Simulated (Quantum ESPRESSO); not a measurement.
**BiClO (P4/nmm): phonons by level of theory**

Aim: how far do the phonons of BiClO (P4/nmm) hang on the functional and the potentials?

Main program and level: Quantum ESPRESSO 7.5; DFT LDA, scalar-relativistic, plane waves, PseudoDojo norm-conserving pseudopotentials.

This is a report of a sequence of runs, with most program output left out.

## (1) The starting structure

Symmetry: P4/nmm, No. 129, tetragonal system. The conventional cell has a = 3.886 Å, b = 3.886 Å, c = 7.349 Å, α = 90.00°, β = 90.00°, γ = 90.00°. Nearest to Bi lie 4 O at 2.31 Å and 4 Cl at 3.06 Å. Nearest to Cl lie 4 Bi at 3.06 Å. Nearest to O lie 4 Bi at 2.31 Å. Farther neighbours and most contacts between anions are not listed.

## (2) A first look

A cheap run with smearing and empty bands tells whether the crystal has a gap, which decides between fixed occupations and smearing later on.

Input file probe.in:

```
&CONTROL
  calculation = 'scf'
  prefix      = 'x'
  outdir      = './tmp'
  pseudo_dir  = './pseudo'
  tprnfor     = .true.
  tstress     = .true.
  verbosity   = 'high'
/
&SYSTEM
  ibrav       = 0
  nat         = 6
  ntyp        = 3
  ecutwfc     = 84.0
  occupations = 'smearing'
  smearing    = 'gaussian'
  degauss     = 0.01
/
&ELECTRONS
  conv_thr         = 1.0d-07
  mixing_beta      = 0.7
  electron_maxstep = 100
/
ATOMIC_SPECIES
 Bi    208.9804  Bi.upf
 Cl     35.4500  Cl.upf
 O      15.9990  O.upf
CELL_PARAMETERS angstrom
     3.885510000    0.000000000    0.000000000
     0.000000000    3.885510000    0.000000000
     0.000000000    0.000000000    7.348900000
ATOMIC_POSITIONS crystal
 Bi     0.500000000   0.000000000   0.329040000
 Bi     0.000000000   0.500000000   0.670960000
 Cl     0.000000000   0.500000000   0.147200000
 Cl     0.500000000   0.000000000   0.852800000
 O      0.000000000   0.000000000   0.500000000
 O      0.500000000   0.500000000   0.500000000
K_POINTS automatic
 6 6 4 0 0 0
```

The run is started by

```bash
> OMP_NUM_THREADS=1 mpirun -n 8 pw.x -nk 8 -in probe.in > probe.out
```

The job ended after 21 s (8 MPI ranks of Arm Neoverse V2, shared host; 2.7 min of CPU time).

This step gave:

| Item | Value |
| --- | --- |
| volume per atom | 18.49 Å³ |
| pressure | -2.770 GPa |
| gap on the k-mesh | 2.543 eV |

A gap of 2.5 eV opens on this mesh, so the crystal is taken as an insulator; the start stands at -2.8 GPa.

## (3) Relaxation

The relaxation runs at a cutoff a fifth above that of the response, since stress converges more slowly with the basis than frequencies do. Forces and stress are brought to rest with tight thresholds.

Input file relax.in:

```
&CONTROL
  calculation   = 'vc-relax'
  prefix        = 'x'
  outdir        = './tmp'
  pseudo_dir    = './pseudo'
  tprnfor       = .true.
  tstress       = .true.
  forc_conv_thr = 2.0d-05
  etot_conv_thr = 1.0d-07
  nstep         = 40
/
&SYSTEM
  ibrav       = 0
  nat         = 6
  ntyp        = 3
  ecutwfc     = 101
  occupations = 'fixed'
  nbnd        = 30
/
&ELECTRONS
  conv_thr         = 1.0d-11
  mixing_beta      = 0.7
  electron_maxstep = 100
/
&IONS
/
&CELL
  press_conv_thr = 0.2
/
ATOMIC_SPECIES
 Bi    208.9804  Bi.upf
 Cl     35.4500  Cl.upf
 O      15.9990  O.upf
CELL_PARAMETERS angstrom
     3.885510000    0.000000000    0.000000000
     0.000000000    3.885510000    0.000000000
     0.000000000    0.000000000    7.348900000
ATOMIC_POSITIONS crystal
 Bi     0.500000000   0.000000000   0.329040000
 Bi     0.000000000   0.500000000   0.670960000
 Cl     0.000000000   0.500000000   0.147200000
 Cl     0.500000000   0.000000000   0.852800000
 O      0.000000000   0.000000000   0.500000000
 O      0.500000000   0.500000000   0.500000000
K_POINTS automatic
 4 4 2 0 0 0
```

The run is started by

```bash
> OMP_NUM_THREADS=1 mpirun -n 8 pw.x -nk 8 -in relax.in > relax.out
```

The job ended after 3.5 min (8 MPI ranks).

Relaxation path:

```tsv
step	energy less that of the first step (eV)	largest force (eV/Å)	pressure (GPa)	volume (Å³)
1	0.0000	0.1083	-2.75	110.95
2	-0.0201	0.1432	-1.30	109.40
3	-0.0283	0.2046	0.03	107.87
4	-0.0299	0.1340	0.13	107.58
5	-0.0313	0.0482	0.03	107.36
6	-0.0318	0.0530	-0.04	107.29
7	-0.0323	0.0540	-0.07	107.22
8	-0.0329	0.0581	-0.10	107.10
9	-0.0337	0.0571	-0.10	106.92
10	-0.0343	0.0334	-0.06	106.65
11	-0.0344	0.0242	-0.04	106.63
12	-0.0345	0.0140	0.00	106.62
13	-0.0345	0.0182	0.02	106.61
14	-0.0346	0.0162	0.03	106.59
15	-0.0346	0.0053	0.01	106.57
16	-0.0346	0.0015	0.00	106.57
17	-0.0346	0.0000	0.00	106.57
18	-0.0346	0.0000	0.00	106.57
```

```tsv
conventional cell, symmetrised	before	after	change
a (Å)	3.886	3.854	-0.8 %
b (Å)	3.886	3.854	-0.8 %
c (Å)	7.349	7.174	-2.4 %
volume (Å³/atom)	18.49	17.76	-3.9 %
```

The atoms that moved most (Å, as changes of fractional coordinates times the final cell):

```tsv
atom	dx	dy	dz	length
Bi2	0.000	0.000	0.029	0.029
Bi1	0.000	0.000	-0.029	0.029
Cl4	0.000	0.000	0.020	0.020
Cl3	0.000	0.000	-0.020	0.020
```

The last row of the table of steps is pw.x's closing run on a basis chosen anew for the final cell, so its energy can jump.

This step gave:

```yaml
volume_per_atom: 17.76 Å³
pressure: 0 GPa
gap_on_the_k_mesh: 2.631 eV
```

The volume changes by -3.9 % from the cell with which this run began.

## (4) Ground state

Perturbation theory inherits every error of the wavefunctions, so the threshold is set near the limit of the arithmetic. With a gap, occupations are fixed, which also allows the response to an electric field.

Input file scf.in:

```
&CONTROL
  calculation = 'scf'
  prefix      = 'x'
  outdir      = './tmp'
  pseudo_dir  = './pseudo'
  tprnfor     = .true.
  tstress     = .true.
/
&SYSTEM
  ibrav       = 0
  nat         = 6
  ntyp        = 3
  ecutwfc     = 84.0
  occupations = 'fixed'
  nbnd        = 30
/
&ELECTRONS
  conv_thr         = 1.0d-12
  mixing_beta      = 0.7
  electron_maxstep = 100
/
ATOMIC_SPECIES
 Bi    208.9804  Bi.upf
 Cl     35.4500  Cl.upf
 O      15.9990  O.upf
CELL_PARAMETERS angstrom
     3.854289114    0.000000000    0.000000000
     0.000000000    3.854289114    0.000000000
     0.000000000    0.000000000    7.173950413
ATOMIC_POSITIONS crystal
 Bi     0.500000000   0.000000000   0.324963309
 Bi     0.000000000   0.500000000   0.675036691
 Cl     0.000000000   0.500000000   0.144474691
 Cl     0.500000000   0.000000000   0.855525309
 O      0.000000000   0.000000000   0.500000000
 O      0.500000000   0.500000000   0.500000000
K_POINTS automatic
 4 4 2 0 0 0
```

The run is started by

```bash
> OMP_NUM_THREADS=1 mpirun -n 8 pw.x -nk 8 -in scf.in > scf.out
```

It took 15 s on 8 MPI ranks.

This step gave:

- pressure: -0.01400 GPa

The cell stands at -0.014 GPa, close enough for phonons.

## (5) Zone-centre response

At q = 0 one unit cell holds all displacements; symmetry groups them into irreducible representations that are solved one by one. The response to a field gives ε∞ and the Born charges, which polar modes need.

Input file ph.in:

```
phonons
&INPUTPH
  prefix = 'x'
  outdir = './tmp'
  fildyn = 'g.dyn'
  tr2_ph = 1.0d-18
  epsil  = .true.
/
0.000000000000 0.000000000000 0.000000000000
```

The run is started by

```bash
> OMP_NUM_THREADS=1 mpirun -n 8 ph.x -nk 8 -in ph.in > ph.out
```

The job ended after 11 min (8 MPI ranks).

Read from the output:

- miss of the charge sum rule: 0.1344 e
- largest acoustic frequency at the zone centre before the sum rule: 1.64 cm⁻¹
- highest optical zone-centre mode (no LO-TO term): 476.7 cm⁻¹
- lowest optical zone-centre mode: 77 cm⁻¹
- mean high-frequency dielectric constant: 6.559
- largest Born charge in size (third of the trace): 4.844 e

Born charge (rows field, columns displacement), before the sum rule (e), principal values of the symmetric part by kind of site:

```tsv
atom	atoms with these values	low	middle	high	mean
Bi1	2	3.76	5.38	5.38	4.84
Cl3	2	-2.09	-2.09	-1.56	-1.91
O5	2	-3.32	-3.32	-2.27	-2.97
```

In full for Cl3:

```
-2.09  0.00  0.00
 0.00 -2.09  0.00
 0.00  0.00 -1.56
```

High-frequency dielectric tensor:

```
6.95 0.00 0.00
0.00 6.95 0.00
0.00 0.00 5.79
```

The acoustic modes at Γ come out as far as 1.6 cm⁻¹ from zero, where they should vanish, a small numerical error; the Born charges miss their sum rule by 0.13 e, too much: mesh or cutoff is short for the field response.

## (6) Zone-centre analysis

A rigid shift of the crystal must cost nothing, but grids and finite bases break this; the acoustic sum rule is imposed before the matrix is diagonalised again. With Born charges the intensities follow, and the static dielectric tensor.

Input file dynmat.in:

```
&INPUT
  fildyn = 'g.dyn'
  asr    = 'crystal'
  fileig = 'dynmat.eig'
  lperm  = .true.
/
```

The run is started by

```bash
> dynmat.x -in dynmat.in > dynmat.out
```

The job ended after 0.47 s (1 thread).

This step gave:

```yaml
mean_static_dielectric_constant: 33.47
```

Unit eigenvectors of the mass-weighted matrix after the sum rule; no LO-TO term. The modes at Γ (shares of kinetic energy by element, %):

```tsv
mode	frequency (cm⁻¹)	symmetry	Bi %	Cl %	O %
1	0.0	acoustic	80	14	6
2	0.0	acoustic	80	14	6
3	0.0	acoustic	80	14	6
4	77.0	Eg	100	0	0
5	77.0	Eg	100	0	0
6	101.8	Eu	17	81	2
7	101.8	Eu	17	81	2
8	133.4	A2u	16	84	0
9	150.0	A1g	77	23	0
10	155.7	Eg	0	100	0
11	155.7	Eg	0	100	0
12	197.0	A1g	23	77	0
13	306.6	Eu	3	5	92
14	306.6	Eu	3	5	92
15	403.2	B1g	0	0	100
16	454.8	Eg	0	0	100
17	454.8	Eg	0	0	100
18	476.7	A2u	4	3	93
```

Displacements in mode 5 (77.0 cm⁻¹), the largest set to 1:
```
Bi1  1.00 -0.01  0.00
Bi2 -1.00  0.01  0.00
Cl3  0.11  0.00  0.00
Cl4 -0.11  0.00  0.00
O5   0.13  0.00  0.00
O6  -0.13  0.00  0.00
```

Displacements in mode 11 (155.7 cm⁻¹), the largest set to 1:
```
Bi1 -0.02 -0.01  0.00
Bi2  0.02  0.01  0.00
Cl3  1.00  0.39  0.00
Cl4 -1.00 -0.39  0.00
O5   0.06 -0.02  0.00
O6  -0.06  0.02  0.00
```

Degenerate modes summed, no LO-TO term. Lines of the infrared spectrum (strongest = 100):

```tsv
position (cm⁻¹)	lines merged	label	IR intensity, relative
77	2	Eg	0.0
102	2	Eu	55
133	1	A2u	12
150	1	A1g	0.0
156	2	Eg	0.0
197	1	A1g	0.0
307	2	Eu	100
403	1	B1g	0.0
455	2	Eg	0.0
477	1	A2u	25
```

Static dielectric tensor (ions relaxed, fixed cell):

```
42.97  0.00  0.00
 0.00 42.97  0.00
 0.00  0.00 14.49
```

The rule moves no optical mode by more than 0.1 cm⁻¹.

## (7) Modes along a direction of q (1 0 0)

A longitudinal polar mode sets up a macroscopic field that stiffens it; the term hangs on the direction from which q goes to zero.

Input file dynmat.in:

```
&INPUT
  fildyn = 'g.dyn'
  asr    = 'crystal'
  fileig = 'dynmat.eig'
  q(1)   = 1.0
  q(2)   = 0.0
  q(3)   = 0.0
/
```

The run is started by

```bash
> dynmat.x -in dynmat.in > dynmat.out
```

It took 0.47 s on 1 thread.

Numbers from this step:

| Item | Value |
| --- | --- |
| highest mode moved by the LO-TO term | 447.4 cm⁻¹ |

Zone-centre frequencies as printed; negative means imaginary. Modes:

```tsv
mode	frequency (cm⁻¹)
1	0
2	0
3	0
4	77
5	77
6	101.8
7	133.4
8	150
9	155.7
10	155.7
11	173.5
12	197
13	306.6
14	403.2
15	447.4
16	454.8
17	454.8
18	476.7
```

The field moves 2 modes; the highest of them now lies at 447 cm⁻¹, where the highest that moved away lay at 307.

## (8) Modes along a direction of q (0 0 1)

Input file dynmat.in:

```
&INPUT
  fildyn = 'g.dyn'
  asr    = 'crystal'
  fileig = 'dynmat.eig'
  q(1)   = 0.0
  q(2)   = 0.0
  q(3)   = 1.0
/
```

The run is started by

```bash
> dynmat.x -in dynmat.in > dynmat.out
```

It took 0.47 s on 1 thread.

Read from the output:

```yaml
highest_mode_moved_by_the_lo_to_term: 530.0 cm⁻¹
```

Zone-centre frequencies as printed; negative means imaginary. Modes:

```tsv
mode	frequency (cm⁻¹)
1	0
2	0
3	0
4	77
5	77
6	101.8
7	101.8
8	150
9	155.7
10	155.7
11	189.8
12	197
13	306.6
14	306.6
15	403.2
16	454.8
17	454.8
18	530
```

The field moves 2 modes; the highest of them now lies at 530 cm⁻¹, where the highest that moved away lay at 477.

## (9) The LO-TO splitting (1 1 1)

Input file dynmat.in:

```
&INPUT
  fildyn = 'g.dyn'
  asr    = 'crystal'
  fileig = 'dynmat.eig'
  q(1)   = 1.0
  q(2)   = 1.0
  q(3)   = 1.0
/
```

The run is started by

```bash
> dynmat.x -in dynmat.in > dynmat.out
```

The job ended after 0.47 s (1 thread).

Read from the output:

- highest mode moved by the LO-TO term: 506.5 cm⁻¹

Zone-centre frequencies as printed; negative means imaginary. Modes:

```tsv
mode	frequency (cm⁻¹)
1	0
2	0
3	0
4	77
5	77
6	101.8
7	126.5
8	150
9	155.7
10	155.7
11	177.4
12	197
13	306.6
14	394.1
15	403.2
16	454.8
17	454.8
18	506.5
```

The field moves 4 modes; the highest of them now lies at 506 cm⁻¹, where the highest that moved away lay at 477.

## (10) Relaxing the cell and atoms, PBE, PseudoDojo NC

Each level has its own equilibrium cell, and frequencies belong to that cell.

The potential files change with the level, under the same file names as before.

This step: DFT PBE, scalar-relativistic, plane waves, PseudoDojo norm-conserving pseudopotentials (Quantum ESPRESSO 7.5).

Edit relax.in of step 3 so:

```diff
@@ -34,10 +34,10 @@
 CELL_PARAMETERS angstrom
-     3.885510000    0.000000000    0.000000000
-     0.000000000    3.885510000    0.000000000
-     0.000000000    0.000000000    7.348900000
+     3.854289114    0.000000000    0.000000000
+     0.000000000    3.854289114    0.000000000
+     0.000000000    0.000000000    7.173950413
 ATOMIC_POSITIONS crystal
- Bi     0.500000000   0.000000000   0.329040000
- Bi     0.000000000   0.500000000   0.670960000
- Cl     0.000000000   0.500000000   0.147200000
- Cl     0.500000000   0.000000000   0.852800000
+ Bi     0.500000000   0.000000000   0.324963309
+ Bi     0.000000000   0.500000000   0.675036691
+ Cl     0.000000000   0.500000000   0.144474691
+ Cl     0.500000000   0.000000000   0.855525309
  O      0.000000000   0.000000000   0.500000000
```

The run is started by

```bash
> OMP_NUM_THREADS=1 mpirun -n 8 pw.x -nk 8 -in relax.in > relax.out
```

It took 4.5 min on 8 MPI ranks.

Step by step:

```tsv
step	energy less that of the first step (eV)	largest force (eV/Å)	pressure (GPa)	volume (Å³)
1	0.0000	0.4493	7.85	106.57
2	-0.1460	0.1916	2.94	110.89
3	-0.1802	0.3528	0.56	113.78
4	-0.1891	0.2791	-0.11	115.02
5	-0.1959	0.1290	-0.34	116.01
6	-0.1999	0.1456	-0.21	116.41
7	-0.2047	0.1703	0.08	116.76
8	-0.2110	0.2497	0.37	117.25
9	-0.2193	0.2589	0.59	118.07
10	-0.2284	0.1670	0.62	119.57
11	-0.2331	0.0331	0.34	121.41
12	-0.2344	0.0280	0.08	122.67
13	-0.2348	0.0291	-0.04	123.56
14	-0.2350	0.0259	-0.07	124.16
15	-0.2352	0.0181	-0.05	124.51
16	-0.2352	0.0085	-0.01	124.55
17	-0.2353	0.0057	0.01	124.36
18	-0.2353	0.0018	0.01	124.20
19	-0.2353	0.0004	0.00	124.17
20	-0.2355	0.0004	0.01	124.17
```

```tsv
cell as run	before	after	change
a (Å)	3.854	3.916	+1.6 %
b (Å)	3.854	3.916	+1.6 %
c (Å)	7.174	8.098	+12.9 %
volume (Å³/atom)	17.76	20.70	+16.5 %
```

The atoms that moved most (Å, as changes of fractional coordinates times the final cell):

```tsv
atom	dx	dy	dz	length
Cl3	0.000	0.000	0.209	0.209
Cl4	0.000	0.000	-0.209	0.209
Bi2	0.000	0.000	-0.136	0.136
Bi1	0.000	0.000	0.136	0.136
```

Final coordinates:

```xyz
6
Lattice="3.9157 0.0000 0.0000 0.0000 3.9157 0.0000 0.0000 0.0000 8.0984" Properties=species:S:1:pos:R:3 pbc="T T T"
Bi    1.9578    0.0000    2.7678
Bi    0.0000    1.9578    5.3306
Cl    0.0000    1.9578    1.3789
Cl    1.9578    0.0000    6.7196
O     0.0000    0.0000    4.0492
O     1.9578    1.9578    4.0492
```

Numbers from this step:

```
volume per atom   : 20.70 Å³
pressure          : 0.007000 GPa
gap on the k-mesh : 2.659 eV
```

The volume changes by +16.5 % from the cell with which this run began.

## (11) Self-consistent run for the response, PBE, PseudoDojo NC

Input file scf.in:

```
&CONTROL
  calculation = 'scf'
  prefix      = 'x'
  outdir      = './tmp'
  pseudo_dir  = './pseudo'
  tprnfor     = .true.
  tstress     = .true.
/
&SYSTEM
  ibrav       = 0
  nat         = 6
  ntyp        = 3
  ecutwfc     = 84.0
  occupations = 'fixed'
  nbnd        = 30
/
&ELECTRONS
  conv_thr         = 1.0d-12
  mixing_beta      = 0.7
  electron_maxstep = 100
/
ATOMIC_SPECIES
 Bi    208.9804  Bi.upf
 Cl     35.4500  Cl.upf
 O      15.9990  O.upf
CELL_PARAMETERS angstrom
     3.915690335    0.000000000    0.000000000
     0.000000000    3.915690335    0.000000000
     0.000000000    0.000000000    8.098447658
ATOMIC_POSITIONS crystal
 Bi     0.500000000   0.000000000   0.341772822
 Bi     0.000000000   0.500000000   0.658227178
 Cl     0.000000000   0.500000000   0.170263591
 Cl     0.500000000   0.000000000   0.829736409
 O      0.000000000   0.000000000   0.500000000
 O      0.500000000   0.500000000   0.500000000
K_POINTS automatic
 4 4 2 0 0 0
```

The run is started by

```bash
> OMP_NUM_THREADS=1 mpirun -n 8 pw.x -nk 8 -in scf.in > scf.out
```

The job ended after 19 s (8 MPI ranks).

Read from the output:

* pressure: -0.004 GPa

## (12) Zone-centre response, PBE, PseudoDojo NC

It starts from a fresh copy of the ground state of step 11.

ph.in is that of step 5.

The run is started by

```bash
> OMP_NUM_THREADS=1 mpirun -n 8 ph.x -nk 8 -in ph.in > ph.out
```

Elapsed: 13 min, on 8 MPI ranks; 1.7 h of CPU time.

Read from the output:

* miss of the charge sum rule: 0.09752 e
* largest acoustic frequency at the zone centre before the sum rule: 12.35 cm⁻¹
* highest optical zone-centre mode (no LO-TO term): 474.6 cm⁻¹
* lowest optical zone-centre mode: 62.87 cm⁻¹
* mean high-frequency dielectric constant: 5.570
* largest Born charge in size (third of the trace): 4.509 e

Born charge (rows field, columns displacement), before the sum rule (e), principal values of the symmetric part by kind of site:

```tsv
atom	atoms with these values	low	middle	high	mean
Bi1	2	2.72	5.40	5.40	4.51
Cl3	2	-2.14	-2.14	-1.08	-1.79
O5	2	-3.31	-3.31	-1.65	-2.75
```

In full for Cl3:

```
-2.14  0.00  0.00
 0.00 -2.14  0.00
 0.00  0.00 -1.08
```

The acoustic modes at Γ come out as far as 12.3 cm⁻¹ from zero, where they should vanish, a sizeable error of basis and grid; the Born charges miss their sum rule by 0.098 e, too much: mesh or cutoff is short for the field response.

## (13) Modes with the sum rule, PBE, PseudoDojo NC

Input file dynmat.in:

```
&INPUT
  fildyn = 'g.dyn'
  asr    = 'crystal'
  fileig = 'dynmat.eig'
  lperm  = .true.
/
```

The run is started by

```bash
> dynmat.x -in dynmat.in > dynmat.out
```

Wall time 0.47 s (1 thread).

This step gave:

| Item | Value |
| --- | --- |
| highest optical zone-centre mode (no LO-TO term) | 473.4 cm⁻¹ |
| mean static dielectric constant | 53.11 |

Unit eigenvectors of the mass-weighted matrix after the sum rule; no LO-TO term. Modes at Γ, with each element's share of the kinetic energy:

```tsv
mode	frequency (cm⁻¹)	symmetry	Bi %	Cl %	O %
1	0.0	acoustic	80	14	6
2	0.0	acoustic	80	14	6
3	0.0	acoustic	80	14	6
4	62.9	Eg	97	3	0
5	62.9	Eg	97	3	0
6	66.8	Eu	17	81	2
7	66.8	Eu	17	81	2
8	106.3	Eg	3	97	0
9	106.3	Eg	3	97	0
10	131.6	A1g	60	40	0
11	135.5	A2u	15	85	0
12	182.4	A1g	40	60	0
13	281.3	Eu	3	6	92
14	281.3	Eu	3	6	92
15	380.8	B1g	0	0	100
16	436.3	Eg	0	0	100
17	436.3	Eg	0	0	100
18	473.4	A2u	5	1	94
```

Displacements in mode 4 (62.9 cm⁻¹), the largest set to 1:
```
Bi1  1.00  0.66  0.00
Bi2 -1.00 -0.66  0.00
Cl3 -0.43 -0.28  0.00
Cl4  0.43  0.28  0.00
O5   0.04 -0.03  0.00
O6  -0.04  0.03  0.00
```

Displacements in mode 7 (66.8 cm⁻¹), the largest set to 1:
```
Bi1 -0.19  0.07  0.00
Bi2 -0.19  0.07  0.00
Cl3  1.00 -0.39  0.00
Cl4  1.00 -0.39  0.00
O5   0.25 -0.10  0.00
O6   0.25 -0.10  0.00
```

With PBE and PseudoDojo NC the highest optical mode lies at 473 cm⁻¹, -0.7 % from the first level, in a cell 16.5 % larger.

## (14) A frozen mode, PBE, PseudoDojo NC

The atoms are moved along one mode, by 0.015 Å at most in any Cartesian component, and the restoring forces give its frequency without the response code: a check of the response kernel of this functional.

Input file frozen.in:

```
&CONTROL
  calculation = 'scf'
  prefix      = 'x'
  outdir      = './tmp'
  pseudo_dir  = './pseudo'
  tprnfor     = .true.
/
&SYSTEM
  ibrav       = 0
  nat         = 6
  ntyp        = 3
  ecutwfc     = 84.0
  occupations = 'fixed'
  nbnd        = 30
/
&ELECTRONS
  conv_thr         = 1.0d-11
  mixing_beta      = 0.7
  electron_maxstep = 100
/
ATOMIC_SPECIES
 Bi    208.9804  Bi.upf
 Cl     35.4500  Cl.upf
 O      15.9990  O.upf
CELL_PARAMETERS angstrom
     3.915690335    0.000000000    0.000000000
     0.000000000    3.915690335    0.000000000
     0.000000000    0.000000000    8.098447658
ATOMIC_POSITIONS crystal
 Bi     0.500000000   0.000000000   0.341654838
 Bi     0.000000000   0.500000000   0.658109194
 Cl     0.000000000   0.500000000   0.170123357
 Cl     0.500000000   0.000000000   0.829596175
 O      0.000000000   0.000000000   0.501852207
 O      0.500000000   0.500000000   0.501852207
K_POINTS automatic
 4 4 2 0 0 0
```

The run is started by

```bash
> OMP_NUM_THREADS=1 mpirun -n 8 pw.x -nk 8 -in frozen.in > frozen.out
```

Run time: 19 s. Hardware: 8 MPI ranks.

Read from the output:

```
gap on the k-mesh              : 2.618 eV
frequency from the forces      : 473.6 cm⁻¹
frequency from linear response : 473.4 cm⁻¹
```

The forces give 473.6 cm⁻¹ against 473.4 cm⁻¹ from linear response after the sum rule and 474.6 cm⁻¹ before it.

(Continued in part 2 of 2.)

[Host names and launcher messages were left out of these logs when they were recorded.]

[Logs are printed without paths, hosts, clocks, repeated set-up lines and the standing remarks that a program may print on its own settings, such as how far it seeks lower states.]

[Hosts, paths, dates, database ids (printed as entryN), source tags and the programs' standing remarks are cut or masked in the printed files.]
